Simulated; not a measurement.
# hypothetical Fe3SbIr: exchange against doping, a fit and a prediction

How does one exchange coupling of hypothetical Fe3SbIr follow doping? One row of the series is withheld as a test of the fit.

Program: an electronic-structure code. Level of theory: PBE; plane-wave spin-polarised DFT, collinear, default PAW files, exchange couplings from one run's states. Results are calculated unless marked as measured.

In doubt: couplings from runs with rigid moments are approximate, which bears on exchange couplings and what follows from them.

### Step 1. The structure

It takes space group Pm-3m (No. 221, cubic). The conventional cell has a = 4.621 Å, b = 4.621 Å, c = 4.621 Å, α = 90.00°, β = 90.00°, γ = 90.00°. Nearest to Fe lie 2 Sb at 2.31 Å and 8 Fe at 3.27 Å and 4 Ir at 3.27 Å. Nearest to Ir lie 12 Fe at 3.27 Å. Nearest to Sb lie 6 Fe at 2.31 Å. Relaxed from a cell built as: invented: Fe3RhN (Pm-3m) with Ir for Rh, Sb for N. Farther neighbours are not listed.

### Step 2. The reference run

File input.yaml:

```yaml
crystal:
  lattice:
    - [4.62051379, 0.0, 0.0]
    - [0.0, 4.62051379, 0.0]
    - [0.0, 0.0, 4.62051379]
  atoms:
    - { symbol: Fe, position: [0.0, 0.5, 0.5], spin: 2.6 }
    - { symbol: Fe, position: [0.5, 0.5, 0.0], spin: 2.6 }
    - { symbol: Fe, position: [0.5, 0.0, 0.5], spin: 2.6 }
    - { symbol: Ir, position: [0.0, 0.0, 0.0], spin: 1.0 }
    - { symbol: Sb, position: [0.5, 0.5, 0.5] }
magnetization:
  spin_polarized: true
kpoints:
  mp_grid: { grid: [8, 8, 8] }
  band_path:
    path:
      - [0.0, 0.0, 0.0]
      - [0.0, 0.5, 0.0]
      - [0.5, 0.5, 0.0]
      - [0.0, 0.0, 0.0]
      - [0.5, 0.5, 0.5]
      - [0.0, 0.5, 0.0]
      - [0.5, 0.5, 0.5]
    npoints: 11
hamiltonian:
  xc: pbe
scf:
  occupations: { method: fermi_dirac, width: 0.1 }
  lower_state_search: "off"
output:
  write_bands: true
  eigenstates:
    nscf_kmesh: { grid: [10, 10, 10] }
    top_band: c80
    exchange_couplings: { magnetic: [{ species: Fe }, { species: Ir }] }
checkpoint:
  read: ground.run
```

Command:

```sh
$ dft run input.yaml --threads 2 --pin off --max-ram 5120MiB --backend cpu --events-out ev --progress --plain --runs-dir out
```

Numbers of over 12 decimals in the logs are rounded to 6 here.

The log of the run:

```text
[...]
k-point 0 ↑: bands = [... 36 lower, 10.0165, 10.1257, 10.1257, 10.1257, 10.9195, 10.9195, 11.4095, 11.4095, ... 10 higher]
  k-point 1 ↑: bands = [... 36 lower, 10.0492, 10.1257, 10.3381, 10.3381, 10.9076, 11.0476, 11.3882, 11.3882, ... 10 higher]
  k-point 2 ↑: bands = [... 36 lower, 10.0097, 10.1258, 10.6031, 10.6031, 10.8764, 11.1391, 11.3955, 11.4639, ... 10 higher]
  k-point 34 ↓: bands = [... 36 lower, 11.8428, 12.4211, 12.4211, 12.4211, 12.9534, 12.9534, 12.9585, 12.9585, ... 10 higher]
[key lines of the parts left out:]
SCF converged after 3 iterations
Magnetization: 8.8583 μB (44.4291 up, 35.5709 down)
Free energy (F): -31852.795714 eV
Fermi energy:    12.019225 eV
```

Wall time 2 min (2 threads of Arm Neoverse V2, shared host); peak memory 0.95 GiB.

No rotation is typed; constrained moments failed or did not fit here, and the run fell back to rigid ones.

The state is ferromagnetic, the couplings are taken by the formula for rigid moments, and E = −Σ J_ij e_i·e_j over ordered pairs of unit vectors. The series follows the Fe–Ir pairs at 3.27 Å that are the strongest in this run. The other runs add or remove electrons against a uniform background charge and converge the same order anew.

### Step 3. The series

| added electrons n (a cell) | J (meV) | mean-field temperature (K) | largest moment (μB) | cheapest rotation on the mesh | gap |
| --- | --- | --- | --- | --- | --- |
| -2 | 6.484 | 393 | 2.90 | negative | none |
| -1 | 6.195 | 419 | 2.74 | negative | none |
| -0.4 | ? | ? | ? | ? | ? |
| 0 | 5.978 | 460 | 2.57 | not negative | none |
| +0.4 | 5.881 | 482 | 2.51 | not negative | none |
| +1 | 5.581 | 511 | 2.40 | not negative | none |

The cheapest rotation is the lowest energy of a small turn of the moments; a negative one marks a state that is not the lowest by its couplings. Wanted: J at added electrons n = -0.4.

### Step 4. The fit

J follows the band filling; over a short range a straight line is the first thing to try: |J| = a + b n.

| x = n | y = \|J\| | x − x̄ | y − ȳ | fit |
| --- | --- | --- | --- | --- |
| -2 | 6.484 | -1.68 | 0.460 | 6.497 |
| -1 | 6.195 | -0.680 | 0.171 | 6.215 |
| 0 | 5.978 | 0.32 | -0.0458 | 5.934 |
| 0.4 | 5.881 | 0.72 | -0.143 | 5.821 |
| 1 | 5.581 | 1.32 | -0.443 | 5.652 |

With x̄ = -0.32 and ȳ = 6.024, least squares gives b = Σ(x − x̄)(y − ȳ)/Σ(x − x̄)² = -0.2818 and a = ȳ − b x̄ = 5.934. At x = -0.4 the line gives y = 6.046, so J = 6.05 meV.

### Step 5. Outcome

* J predicted by the fit: 6.05 meV
* J of the withheld run: 6.06 meV
* mean-field temperature of the withheld run: 441 K
* largest moment of the withheld run: 2.64 μB
* its cheapest rotation and gap: negative, none

In words: The fit predicts 6.05 meV, and the withheld run gave 6.06 meV: a miss of under 1 %. The line holds the rows used within 2 % of J. The size of J changes by -0.28 meV for each added electron a cell. In 3 of the 6 runs the program gave no Tyablikov temperature (state not lowest). At +1 another pair is stronger than the one followed. Where the cheapest rotation is negative the state is not the lowest by its own couplings, or nearly so, and the mean-field temperature can be that of another order; the fit is made on J alone.

**Limits.** Couplings at rigid moments can miss size and sign. Doping is by a uniform background charge. Temperatures are mean-field values for classical spins, which lie above the model's own transition. The self-consistent state leaves out spin–orbit coupling, though moments sit on 4d or 5d atoms. The program's own search for lower states was off in the run that this rests on. The compound is invented; its stability against other structures was not tested.

[Logs and program files are shortened in this print: banners, set-up blocks, solver, clock and traceback lines can be left out without a mark of their own.]

[Logs are printed without paths, hosts, clocks, repeated set-up lines and the standing remarks that a program may print on its own settings, such as how far it seeks lower states.]

[Hosts, paths, dates, database ids (printed as entryN), source tags and the programs' standing remarks are cut or masked in the printed files.]

[Where a cell is said to come from a database of computed structures, the database is the Materials Project.]
